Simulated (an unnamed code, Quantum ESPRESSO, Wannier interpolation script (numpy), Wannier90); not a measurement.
# Berry curvature and Hall response of FeNi, part 3 of 3

Wanted: a Wannier model of FeNi with spin–orbit coupling, checked against the run, and its Hall response.

unnamed code; PBE, plane waves, spinors with spin–orbit coupling; Wannier interpolation.

So far. Step 4 (Berry-phase sums): On the meshes from coarse to fine the spin Hall component z:xy at 300 K reads 48, -8 and -27 (hbar/e) S/cm. The value is small, and the last step changes it by about 20.

## 5. A variant

Level of this step: Wannier interpolation of PBE plane-wave DFT on spinors with spin-orbit coupling, norm-conserving fully relativistic potentials; rigid bands, intrinsic parts; majority spin along the axis (Wannier interpolation script (numpy)).

One choice of the model is changed to see whether the results hang on it: a narrow outer window.

Contents of berry.in:

```
seed = w
model = projections
fermi_energy = 18.59659
temperature = 300
threads = 2
electrons = 18
moments = -0.000 -0.000 2.581  -0.000 0.000 0.678
meshes = 18 18 12  36 36 24
reduce_mesh = true
frozen_window = 9.47 21.60
subspace_iterations = 15
spread_steps = 150
start = atomic
l_leaves_out = 2 5  # p shells of the metals
broadening = 0.05
outer_window = 9.47 43.89
bands_file = bands.tsv
path = 0 0 0  -0.5 0.5 0  -0.38150961 0.61849039 0  0.38150961 0.38150961 0  0 0 0  0 0 0.5
check_window = 1.5
```

The run is started by

```bash
$ python berry.py berry.in
```

What it wrote:

```text
Wannier interpolation of Berry-phase quantities

 bands 88, functions 36, k-points 144 (6 6 4), neighbours 8
 states in the outer window: 36 to 42; frozen: 20 to 24
 subspace: Omega_I = 31.8177 A^2 after 15 iterations; least singular value of the projections 8.59e-07; spread descent 150 steps; share on the trial orbitals 0.9863
 total spread 58.8540 A^2
   n      centre (A)                     spread (A^2)
   1    0.0000    0.0003    0.0000     2.0731
   2    0.0000   -0.0373    0.0000     2.1644
   3    0.0000    0.0007    0.0000     3.2777
   4    0.0000   -0.0012    0.0000     3.7277
   5    0.0001    0.0047    0.0000     4.2965
   6   -0.0001    0.0131    0.0000     4.2501
[...]
sums are averaged over 8 operations of the point group (4 with time reversal)
 Fermi level of the model for 18 electrons at 300 K: 18.5707 eV (-26 meV from the typed one)

 bands on the path within 1.5 eV of the Fermi level: miss against the run's own, r.m.s. 33.9 meV, largest 242 meV (1441 levels)
 model ready after 34 s

 anomalous Hall conductivity at the Fermi level (S/cm)
   mesh            T = 0: yz          zx          xy    |  T: yz          zx          xy       seconds   points summed
   18   18   12          0.0         0.0      -336.0  |         0.0         0.0      -337.1       5.1      3888
   36   36   24          0.0         0.0      -116.8  |         0.0         0.0      -447.3       9.3      7488
 mesh 18 18 12: spin Hall z:xy x:yz y:zx      27.6     356.6     165.2; orbital    1199.9    1989.0    1757.0; Nernst   0.000   0.000   0.524
 mesh 36 36 24: spin Hall z:xy x:yz y:zx      21.0     342.5     210.0; orbital    1260.9    1975.8    1668.2; Nernst   0.000   0.000   2.268
 largest part removed by the averaging on the shifted mesh 18 18 12 (noise of model and mesh): ahc 37, shc 263, ohc 136

 at the Fermi level, T = 300 K: states below 18.003, density of states 1.921 /eV a cell
 anomalous Nernst conductivity yz zx xy (A/(m K)):     0.000     0.000     2.268
 plasma energies xx yy zz (eV):    6.950    6.944    5.800
 spin moment of the model (muB):    0.000    0.000    3.321
 orbital moment about the atoms (muB):   0.0000   0.0000   0.1001
 spin Hall conductivity ((hbar/e) S/cm); rows current, columns field
   x         0.0        0.0        0.0
             0.0        0.0      342.5
             0.0      -32.8        0.0
   y         0.0        0.0    -1304.9
             0.0        0.0        0.0
           210.0        0.0        0.0
   z         0.0       21.0        0.0
            38.4        0.0        0.0
             0.0        0.0        0.0
 orbital (atom-centred) Hall conductivity ((hbar/e) S/cm); rows current, columns field
   x         0.0        0.0        0.0
             0.0        0.0     1975.8
             0.0    -1433.4        0.0
   y         0.0        0.0    -1795.4
             0.0        0.0        0.0
          1668.2        0.0        0.0
   z         0.0     1260.9        0.0
         -1573.2        0.0        0.0
             0.0        0.0        0.0
[...]
done after 49 s
```

It took 49 s on 2 threads of Arm Neoverse V2, shared host; peak memory 0.72 GiB.

Read from the output:

- gauge-invariant spread: 31.82 Å²
- miss along the path near the Fermi energy, r.m.s.: 0.03388 eV
- miss along the path near the Fermi energy, largest: 0.2421 eV
- total spread: 58.85 Å²

On the same mesh the Hall value goes from -680 to -447 S/cm, a change of 34 %, so this choice matters. The Nernst value goes from 0.17 to 2.3 A/(m K).

## 6. A changed input

One choice of the model is changed to see whether the results hang on it: neither subspace iterations nor spread descent (projections alone).

berry.in: that of step 5 with these lines changed.

```diff
@@ -9,5 +9,4 @@
 reduce_mesh = true
+outer_window = 9.47 65.64
 frozen_window = 9.47 21.60
-subspace_iterations = 15
-spread_steps = 150
 start = atomic
@@ -15,3 +14,4 @@
 broadening = 0.05
-outer_window = 9.47 43.89
+spread_steps = 0
+subspace_iterations = 0
 bands_file = bands.tsv
```

The run is started by

```bash
$ python berry.py berry.in
```

What it wrote:

```text
Wannier interpolation of Berry-phase quantities

 bands 88, functions 36, k-points 144 (6 6 4), neighbours 8
 states in the outer window: 54 to 71; frozen: 20 to 24
 subspace: Omega_I = 22.6247 A^2 [...]; least singular value of the projections 7.72e-02; [...]; share on the trial orbitals 0.9991
 total spread 40.7393 A^2
   n      centre (A)                     spread (A^2)
   1    0.0000    0.0000    0.0000     2.1462
   2    0.0000    0.0000    0.0000     2.1908
   3    0.0000    0.0000    0.0000     2.0956
   4    0.0000    0.0000    0.0000     2.1319
   5    0.0000    0.0000    0.0000     2.0305
   6    0.0000    0.0000    0.0000     2.0806
[...]
sums are averaged over 8 operations of the point group (4 with time reversal)
 Fermi level of the model for 18 electrons at 300 K: 18.5778 eV (-19 meV from the typed one)

 bands on the path within 1.5 eV of the Fermi level: miss against the run's own, r.m.s. 29.0 meV, largest 236 meV (1441 levels)
 model ready after 4 s

 anomalous Hall conductivity at the Fermi level (S/cm)
   mesh            T = 0: yz          zx          xy    |  T: yz          zx          xy       seconds   points summed
   18   18   12          0.0         0.0      -410.1  |         0.0         0.0      -425.1       5.1      3888
   36   36   24          0.0         0.0      -369.8  |         0.0         0.0      -572.4       9.2      7488
 mesh 18 18 12: spin Hall z:xy x:yz y:zx      33.6     348.8    -324.8; orbital    1059.4    1660.0    1474.7; Nernst   0.000   0.000   0.136
 mesh 36 36 24: spin Hall z:xy x:yz y:zx      19.7     223.2      62.6; orbital    1057.0    1700.7    1416.6; Nernst   0.000   0.000   0.471
 largest part removed by the averaging on the shifted mesh 18 18 12 (noise of model and mesh): ahc 26, shc 199, ohc 181

 at the Fermi level, T = 300 K: states below 17.995, density of states 1.905 /eV a cell
 anomalous Nernst conductivity yz zx xy (A/(m K)):     0.000     0.000     0.471
 plasma energies xx yy zz (eV):    6.418    6.677    5.854
 spin moment of the model (muB):    0.000    0.000    3.306
 orbital moment about the atoms (muB):   0.0000   0.0000   0.0989
 spin Hall conductivity ((hbar/e) S/cm); rows current, columns field
   x         0.0        0.0        0.0
             0.0        0.0      223.2
             0.0     -229.9        0.0
   y         0.0        0.0    -1246.3
             0.0        0.0        0.0
            62.6        0.0        0.0
   z         0.0       19.7        0.0
           -11.7        0.0        0.0
             0.0        0.0        0.0
 orbital (atom-centred) Hall conductivity ((hbar/e) S/cm); rows current, columns field
   x         0.0        0.0        0.0
             0.0        0.0     1700.7
             0.0    -1341.9        0.0
   y         0.0        0.0    -1576.4
             0.0        0.0        0.0
          1416.6        0.0        0.0
   z         0.0     1057.0        0.0
         -1466.1        0.0        0.0
             0.0        0.0        0.0
[...]
done after 19 s
```

Wall time 19 s (2 threads); peak memory 0.72 GiB.

Numbers from this step:

```yaml
gauge_invariant_spread: 22.62 Å²
miss_along_the_path_near_the_fermi_energy_r_m_s: 0.02897 eV
miss_along_the_path_near_the_fermi_energy_largest: 0.2365 eV
total_spread: 40.74 Å²
```

On the same mesh the Hall value goes from -680 to -572 S/cm, a change of 16 %, so this choice matters. The Nernst value goes from 0.17 to 0.47 A/(m K).

## 7. Summary of results

```yaml
state: ferromagnetic
anomalous_hall_conductivity_at_300_k_yz_zx_xy: 0, 0, -636 S/cm
anomalous_nernst_conductivity_at_300_k: 0, 0, 1.1 A/(m K), in doubt
spin_hall_conductivity_z_xy_spin_current_field_at_300_k: -27 (hbar/e) S/cm
wannier_functions: 36, miss along the path 5.5 meV r.m.s. near the Fermi energy
```

At 300 K the intrinsic Hall conductivity along the spin axis is -636 S/cm (in doubt, see below). The spin Hall conductivity z:xy is -27 (hbar/e) S/cm (in doubt, see below). Within ±1.0 eV this spin Hall component is largest in size, about 490, with the Fermi energy shifted by -0.50 eV, and it changes sign in that range; away from zero shift the mesh wasn't checked. In doubt: the Hall value (on a common mesh another Wannier model of this state gives -447 against -680 for one component), the Nernst value (not converged in the mesh) and the spin Hall value (the coarsest mesh lies far off, so two meshes alone agree; on the coarsest mesh the averaging over the point group removed a part that isn't small against it). A shift of the Fermi energy by ±0.1 eV moves the largest component between -636 and -216 S/cm, so doping, disorder or another functional can change it much. The curvature is concentrated in small spots (up to 736 Å² on the map), which is why the sums need dense meshes. The search found 2 touching points with a Chern number within 0.2 eV of the Fermi energy; their charges sum to +2, so the list is not whole. In the results only the spin Hall component with the spin along the moments is given; where spin–orbit splittings are small, it also hangs on the damping of close pairs (0.02 eV here). Only the intrinsic part is computed; wherever there are carriers, scattering adds side-jump and skew parts of either sign. The typed magnetic state was kept; it was not shown to be the lowest, and a real sample may order otherwise. The cell comes from a database of computed structures and need not be a phase that has been made.

[Logs and program files are shortened in this print: banners, set-up blocks, solver, clock and traceback lines can be left out without a mark of their own.]

[Logs are printed without paths, hosts, clocks, repeated set-up lines and the standing remarks that a program may print on its own settings, such as how far it seeks lower states.]

[Hosts, paths, dates, database ids (printed as entryN), source tags and the programs' standing remarks are cut or masked in the printed files.]

[Where a cell is said to come from a database of computed structures, the database is the Materials Project.]

[Lattice constants of own cells that a recipe calls measured were typed without a cited source.]

[This study's Quantum ESPRESSO runs used version 7.5.]
